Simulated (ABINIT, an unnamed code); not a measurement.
# Rb2Te (Fm-3m): G0W0 on several meshes in ABINIT

Aim: the GW shift of Rb2Te (Fm-3m) against the k mesh.

Method: LDA and many-body steps on it, plane waves, in ABINIT 10.8.3.

### Step 1. Set-up

The structure is cubic, space group Fm-3m (No. 225). Conventional cell: a = 8.562 Å, b = 8.562 Å, c = 8.562 Å, α = 90.00°, β = 90.00°, γ = 90.00°. Nearest to Rb lie 4 Te at 3.71 Å. Nearest to Te lie 8 Rb at 3.71 Å. Farther neighbours and most contacts between anions are not listed.

The cell and positions are those that the Materials Project relaxed with its own functionals (PBE, PBE+U or r2SCAN), kept fixed. Spin-orbit coupling is left out unless a step names it.

### Step 2. Empty states on the mesh, 2×2×2 mesh, 413 bands

This step: ABINIT 10.8.3; DFT, LDA, plane waves, norm-conserving pseudopotentials.

The sums over transitions need many empty states on a uniform mesh; this step solves for them.

File run.abi:

```
acell 3*1.0 Angstrom
rprim 
  -0.000000000000 4.281104429000 4.281104429000
  4.281104429000 -0.000000000000 4.281104429000
  4.281104429000 4.281104429000 -0.000000000000
ntypat 2
znucl 37 52
natom 3
typat 1 1 2
xred 
  0.250000000000 0.250000000000 0.250000000000
  0.750000000000 0.750000000000 0.750000000000
  0.000000000000 0.000000000000 0.000000000000
pp_dirpath "pseudos"
pseudos "Rb.upf, Te.upf"
ecut 39
ngkpt 2 2 2
nshiftk 1
shiftk 0 0 0
kptopt 1
chksymbreak 0
iscf -2
irdden 1
istwfk *1
nband 413
nbdbuf 36
tolwfr 1e-09
nstep 60
prtvol 0
indata_prefix "in"
outdata_prefix "out"
tmpdata_prefix "tmp"
```

On the command line:

```bash
OMP_NUM_THREADS=1 mpirun -n 3 abinit run.abi > log
```

Numbers of over 12 decimals in the logs are rounded to 6 here.

Output:

```text
.Version 10.8.3 of ABINIT. v10.8.2 released Aug 2026.

 Symmetries : space group Fm -3 m (#225); Bravais cF (face-center cubic)
[... echo of the input left out ...]
== DATASET  1 ==================================================================
-   mpi_nproc: 3, omp_nthreads: 1 (-1 if OMP is not activated)

--- !DatasetInfo
iteration_state: {dtset: 1, }
dimensions: {natom: 3, nkpt: 3, mband: 413, nsppol: 1, nspinor: 1, nspden: 1, mpw: 12339, }
cutoff_energies: {ecut:  39.0, pawecutdg:  -1.0, }
[...]
3.67461    3.67461    3.67461    3.69081    3.69081    3.69081    3.70147    3.70147
   3.70147    3.74079    3.74093    3.74135    3.75564    3.75716    3.76704    3.76792
   3.76970    3.77153    3.77205    3.77233    3.77525
 prteigrs : prtvol=0 or 1, do not print more k-points.

== END DATASET(S) ==============================================================
================================================================================

 -outvars: echo values of variables after computation  --------
            nband         413
             nkpt           3
          spgroup         225
 [... the other variables as echoed above ...]

 Calculation completed.
```

Elapsed: 7.1 min, on 3 MPI ranks of Intel Xeon 6975P-C (Granite Rapids), shared host; peak memory 0.64 GiB.

This step gave:

```
gap                                                           : 1.648 eV
k of the valence top                                          : 0.5, 0.5, 0
k of the conduction bottom                                    : 0, 0, 0
least direct gap                                              : 1.851 eV
k points computed                                             : 3
lowest point of the top converged band, above the valence top : 94.7590 eV
```

On this mesh the gap is 1.648 eV.

The density comes from a self-consistent run that is not shown.

### Step 3. Screening, 2×2×2 mesh, 166 bands, screening to 114.3 eV

The RPA dielectric matrix is built and inverted for each q.

This step: RPA screening on LDA, plane waves, norm-conserving pseudopotentials.

run.abi, as its differences from that of step 2:

```diff
@@ -21,10 +21,11 @@
 chksymbreak 0
-iscf -2
-irdden 1
 istwfk *1
-nband 413
-nbdbuf 36
-tolwfr 1e-09
-nstep 60
-prtvol 0
+occopt 1
+irdwfk 1
+optdriver 3
+nband 166
+ecuteps 4.2
+inclvkb 2
+awtr 1
+symchi 1
 indata_prefix "in"
```

On the command line:

```bash
OMP_NUM_THREADS=1 mpirun -n 4 abinit run.abi > log
```

Output:

```text
.Version 10.8.3 of ABINIT. v10.8.2 released Aug 2026.

 Symmetries : space group Fm -3 m (#225); Bravais cF (face-center cubic)
[... echo of the input left out ...]
== DATASET  1 ==================================================================
-   mpi_nproc: 4, omp_nthreads: 1 (-1 if OMP is not activated)

--- !DatasetInfo
iteration_state: {dtset: 1, }
dimensions: {natom: 3, nkpt: 3, mband: 166, nsppol: 1, nspinor: 1, nspden: 1, mpw: 12339, }
cutoff_energies: {ecut:  39.0, pawecutdg:  -1.0, }
electrons: {nelect:   4.20000000E+01, charge:   0.00000000E+00, occopt:   1.00000000E+00, tsmear:   1.00000000E-02, }

 SCREENING: Calculation of the susceptibility and dielectric matrices

 Based on a program developped by R.W. Godby, V. Olevano, G. Onida, and L. Reining.
 Incorporated in ABINIT by V. Olevano, G.-M. Rignanese, and M. Torrent.
.Using double precision arithmetic ; gwpc =  8

[... cell and pseudopotentials left out ...]
--------------------------------------------------------------------------------

 ==== K-mesh for the wavefunctions ====
 Number of points in the irreducible wedge :     3
[... list of points left out ...]
 Together with 48 symmetry operations and time-reversal symmetry
 yields     8 points in the full Brillouin Zone.

 ==== Q-mesh for the screening function ====
 Number of points in the irreducible wedge :     3
[... list of points left out ...]
 Together with 48 symmetry operations and time-reversal symmetry
 yields     8 points in the full Brillouin Zone.

 setmesh: FFT mesh size selected  =    45x   45x   45
          total number of points  =        91125

 vcoul_init : cutoff-mode = AUXILIARY_FUNCTION
 q-points for optical limit:   1
     1)      0.000010    0.000020    0.000030

- screening: taking advantage of time-reversal symmetry
- Maximum band index for partially occupied states nbvw = 21
- Remaining bands to be divided among processors   nbcw = 145
- Number of bands treated by each node ~36

 Number of electrons calculated from density =   42.0000; Expected =   42.0000
 average of density, n =  0.039660
 r_s =    1.8191
 omega_plasma =   19.2103 [eV]

 calculating chi0 at frequencies [eV] :
  1    0.000000E+00    0.000000E+00
  2    0.000000E+00    1.921026E+01

--------------------------------------------------------------------------------
  q-point number  1        q = ( 0.000000, 0.000000, 0.000000) [r.l.u.]
--------------------------------------------------------------------------------
[... chi0 elements left out ...]
 For q-point:  0.000010 0.000020 0.000030
  dielectric constant =   4.5677
  dielectric constant without local fields =   5.7203

  Average fulfillment of the sum rule on Im[epsilon] for q-point    1 :     60.19  [%]
[... wings left out ...]
  q-point number  2        q = ( 0.500000, 0.000000, 0.000000) [r.l.u.]
--------------------------------------------------------------------------------
[... chi0 elements left out ...]
  Average fulfillment of the sum rule on Im[epsilon] for q-point    2 :     64.63  [%]

 [... 1 further q-points ...]
```

It took 28 s on 4 MPI ranks; peak memory 1.8 GiB; 1.9 min of CPU time.

This step gave:

| Item | Value |
| --- | --- |
| ε∞ with local fields, on this mesh, along the program's q direction | 4.568 |
| the same without local fields | 5.720 |
| plasma frequency | 19.21 eV |
| plane waves in the screening matrix | 411 |

Local fields lower ε∞ by 20 %. On a Γ-centred mesh this coarse the value itself is usually too large, while a short band sum pulls it down.

### Step 4. 2×2×2

The self-energy is evaluated for the states that the input lists, and the levels follow from it, in one-shot runs by the linearised quasiparticle equation.

This step: G0W0 on LDA, plane waves, norm-conserving pseudopotentials.

run.abi, as its differences from that of step 3:

```diff
@@ -24,8 +24,17 @@
 irdwfk 1
-optdriver 3
+optdriver 4
 nband 166
+gwcalctyp 0
+ecutsigx 39
+symsigma 1
+nkptgw 2
+kptgw 
+  0.5000000000 0.5000000000 0.0000000000
+  0.0000000000 0.0000000000 0.0000000000
+bdgw 
+  20 23
+  19 24
 ecuteps 4.2
-inclvkb 2
-awtr 1
-symchi 1
+irdscr 1
+ppmodel 1
 indata_prefix "in"
```

Output:

```text
.Version 10.8.3 of ABINIT. v10.8.2 released Aug 2026.

 Symmetries : space group Fm -3 m (#225); Bravais cF (face-center cubic)
[... echo of the input left out ...]
== DATASET  1 ==================================================================
-   mpi_nproc: 4, omp_nthreads: 1 (-1 if OMP is not activated)

--- !DatasetInfo
iteration_state: {dtset: 1, }
dimensions: {natom: 3, nkpt: 3, mband: 166, nsppol: 1, nspinor: 1, nspden: 1, mpw: 12339, }
cutoff_energies: {ecut:  39.0, pawecutdg:  -1.0, }
electrons: {nelect:   4.20000000E+01, charge:   0.00000000E+00, occopt:   1.00000000E+00, tsmear:   1.00000000E-02, }

 SIGMA: Calculation of the GW corrections

 Based on a program developped by R.W. Godby, V. Olevano, G. Onida, and L. Reining.
 Incorporated in ABINIT by V. Olevano, G.-M. Rignanese, and M. Torrent.
.Using double precision arithmetic ; gwpc =  8

[... cell and pseudopotentials left out ...]
--------------------------------------------------------------------------------

 ==== K-mesh for the wavefunctions ====
 Number of points in the irreducible wedge :     3
[... list of points left out ...]
 Together with 48 symmetry operations and time-reversal symmetry
 yields     8 points in the full Brillouin Zone.

 ==== Q-mesh for screening function ====
 Number of points in the irreducible wedge :     3
[... list of points left out ...]
 Together with 48 symmetry operations and time-reversal symmetry
 yields     8 points in the full Brillouin Zone.

 vcoul_init : cutoff-mode = AUXILIARY_FUNCTION
 q-points for optical limit:   1
     1)      0.000010    0.000020    0.000030
 setmesh: FFT mesh size selected  =    72x   72x   72
          total number of points  =       373248

 Number of electrons calculated from density =   42.0000; Expected =   42.0000
 average of density, n =  0.039660
 r_s =    1.8191
 omega_plasma =   19.2103 [eV]

 === KS Band Gaps ===
  >>>> For spin  1
   Minimum direct gap =   1.8515 [eV], located at k-point      :   0.0000  0.0000  0.0000
   Fundamental gap    =   1.6480 [eV], Top of valence bands at :   0.5000  0.5000  0.0000
                                       Bottom of conduction at :   0.0000  0.0000  0.0000
 SIGMA fundamental parameters:
 PLASMON POLE MODEL  1
 number of plane-waves for SigmaX                12339
 number of plane-waves for SigmaC and W            411
 number of plane-waves for wavefunctions         12339
 number of bands                                   166
 number of independent spin polarizations            1
 number of spinorial components                      1
 number of k-points in IBZ                           3
 number of q-points in IBZ                           3
 number of symmetry operations                      48
 number of k-points in BZ                            8
 number of q-points in BZ                            8
 number of frequencies for dSigma/dE                 9
 frequency step for dSigma/dE [eV]                0.25
 number of omega for Sigma on real axis              0
 max omega for Sigma on real axis  [eV]           0.00
 zcut for avoiding poles [eV]                     0.10

 EPSILON^-1 parameters (SCR file):
 dimension of the eps^-1 matrix on file            411
 dimension of the eps^-1 matrix used               411
 number of plane-waves for wavefunctions         12339
 number of bands                                   166
 number of q-points in IBZ                           3
 number of frequencies                               2
 number of real frequencies                          1
 number of imag frequencies                          1

 matrix elements of self-energy operator (all in [eV])

 Perturbative Calculation

--- !SelfEnergy_ee
iteration_state: {dtset: 1, }
kpoint     : [   0.500,    0.500,    0.000, ]
spin       : 1
KS_gap     :    2.845
QP_gap     :    3.922
Delta_QP_KS:    1.077
data: !SigmaeeData |
     Band     E0 <VxcDFT>   SigX SigC(E0)      Z dSigC/dE  Sig(E)    E-E0       E
       20   0.338 -11.563 -13.529   1.309   0.790  -0.265 -12.082  -0.520  -0.181
       21   0.338 -11.563 -13.529   1.309   0.790  -0.265 -12.082  -0.520  -0.181
       22   3.183  -5.514  -2.124  -2.721   0.834  -0.199  -4.956   0.558   3.741
       23   4.109  -7.358  -3.084  -3.028   0.825  -0.213  -6.331   1.027   5.136

--- !SelfEnergy_ee
iteration_state: {dtset: 1, }
kpoint     : [   0.000,    0.000,    0.000, ]
spin       : 1
KS_gap     :    1.852
QP_gap     :    3.118
Delta_QP_KS:    1.267
data: !SigmaeeData |
     Band     E0 <VxcDFT>   SigX SigC(E0)      Z dSigC/dE  Sig(E)    E-E0       E
       19   0.135 -11.127 -13.066   1.283   0.790  -0.266 -11.645  -0.519  -0.384
       20   0.135 -11.127 -13.066   1.283   0.790  -0.266 -11.645  -0.519  -0.384
       21   0.135 -11.127 -13.066   1.283   0.790  -0.266 -11.645  -0.519  -0.384
       22   1.987  -6.487  -2.827  -2.761   0.832  -0.202  -5.739   0.748   2.734
       23   4.592  -7.471  -3.104  -3.022   0.824  -0.214  -6.363   1.108   5.700
       24   4.592  -7.471  -3.104  -3.022   0.824  -0.214  -6.363   1.108   5.700

== END DATASET(S) ==============================================================
================================================================================

 -outvars: echo values of variables after computation  --------
           etotal      0.0000000000E+00
            nband         166
             nkpt           3
          spgroup         225
 [... the other variables as echoed above ...]

 Calculation completed.
```

It took 14 s on 4 MPI ranks; peak memory 1.7 GiB.

Numbers from this step:

- G0W0 gap on the points computed: 2.915 eV
- starting gap on the mesh: 1.648 eV
- k of the valence top: 0.5, 0.5, 0
- k of the conduction bottom: 0, 0, 0
- Z at the valence top: 0.79
- Z at the conduction bottom: 0.832
- least direct G0W0 gap on the computed points: 3.118 eV

The gap on the mesh goes from 1.65 eV to 2.92 eV, a correction of +1.27 eV.

### Step 5. Empty states on the mesh, 4×4×4 mesh, 182 bands

This step: DFT, LDA, plane waves, norm-conserving pseudopotentials.

run.abi, as its differences from that of step 4:

```diff
@@ -16,3 +16,3 @@
 ecut 39
-ngkpt 2 2 2
+ngkpt 4 4 4
 nshiftk 1
@@ -21,20 +21,10 @@
 chksymbreak 0
+iscf -2
+irdden 1
 istwfk *1
-occopt 1
-irdwfk 1
-optdriver 4
-nband 166
-gwcalctyp 0
-ecutsigx 39
-symsigma 1
-nkptgw 2
-kptgw 
-  0.5000000000 0.5000000000 0.0000000000
-  0.0000000000 0.0000000000 0.0000000000
-bdgw 
-  20 23
-  19 24
-ecuteps 4.2
-irdscr 1
-ppmodel 1
+nband 182
+nbdbuf 16
+tolwfr 1e-09
+nstep 60
+prtvol 0
 indata_prefix "in"
```

Output:

```text
.Version 10.8.3 of ABINIT. v10.8.2 released Aug 2026.

 Symmetries : space group Fm -3 m (#225); Bravais cF (face-center cubic)
[... echo of the input left out ...]
== DATASET  1 ==================================================================
-   mpi_nproc: 4, omp_nthreads: 1 (-1 if OMP is not activated)

--- !DatasetInfo
iteration_state: {dtset: 1, }
dimensions: {natom: 3, nkpt: 8, mband: 182, nsppol: 1, nspinor: 1, nspden: 1, mpw: 12392, }
cutoff_energies: {ecut:  39.0, pawecutdg:  -1.0, }
[...]
1.83346    1.83346    1.83346    1.87757    1.87757    1.87757    1.88342    1.88342
   1.88342    1.92062    1.92062    1.92225    1.92225    1.92225    1.94546    1.94546
   1.94546    2.01440    2.01441    2.01444    2.02549    2.07442
 prteigrs : prtvol=0 or 1, do not print more k-points.

== END DATASET(S) ==============================================================
================================================================================

 -outvars: echo values of variables after computation  --------
            nband         182
             nkpt           8
          spgroup         225
 [... the other variables as echoed above ...]

 Calculation completed.
```

Elapsed: 3.4 min, on 4 MPI ranks; peak memory 0.72 GiB; 13 min of CPU time.

This step gave:

| Property | Result |
| --- | --- |
| gap | 1.648 eV |
| k of the valence top | 0.5, 0.5, 0 |
| k of the conduction bottom | 0, 0, 0 |
| least direct gap | 1.851 eV |
| k points computed | 8 |
| lowest point of the top converged band, above the valence top | 50.5547 eV |

On this mesh the gap is 1.648 eV.

(Continued in part 2 of 2.)

[Paths, hosts, dates, memory and timing lines, banners, echoed tables and standing remarks are left out of the program output.]

[Logs are printed without paths, hosts, clocks, repeated set-up lines and the standing remarks that a program may print on its own settings, such as how far it seeks lower states.]

[Runs of the session that timed out or met a known fault of the program may be left out.]

[Hosts, paths, dates, database ids (printed as entryN), source tags and the programs' standing remarks are cut or masked in the printed files.]

[G0W0 gaps are taken among the corrected bands and points alone; a level outside them can change the order at an edge.]

[Where the unnamed code stands beside ABINIT at settings called matched, ABINIT's density can come from a denser mesh and the files from another edition; pairs whose starting gaps differed by over 0.03 eV were left out, so agreement reads better than it is.]
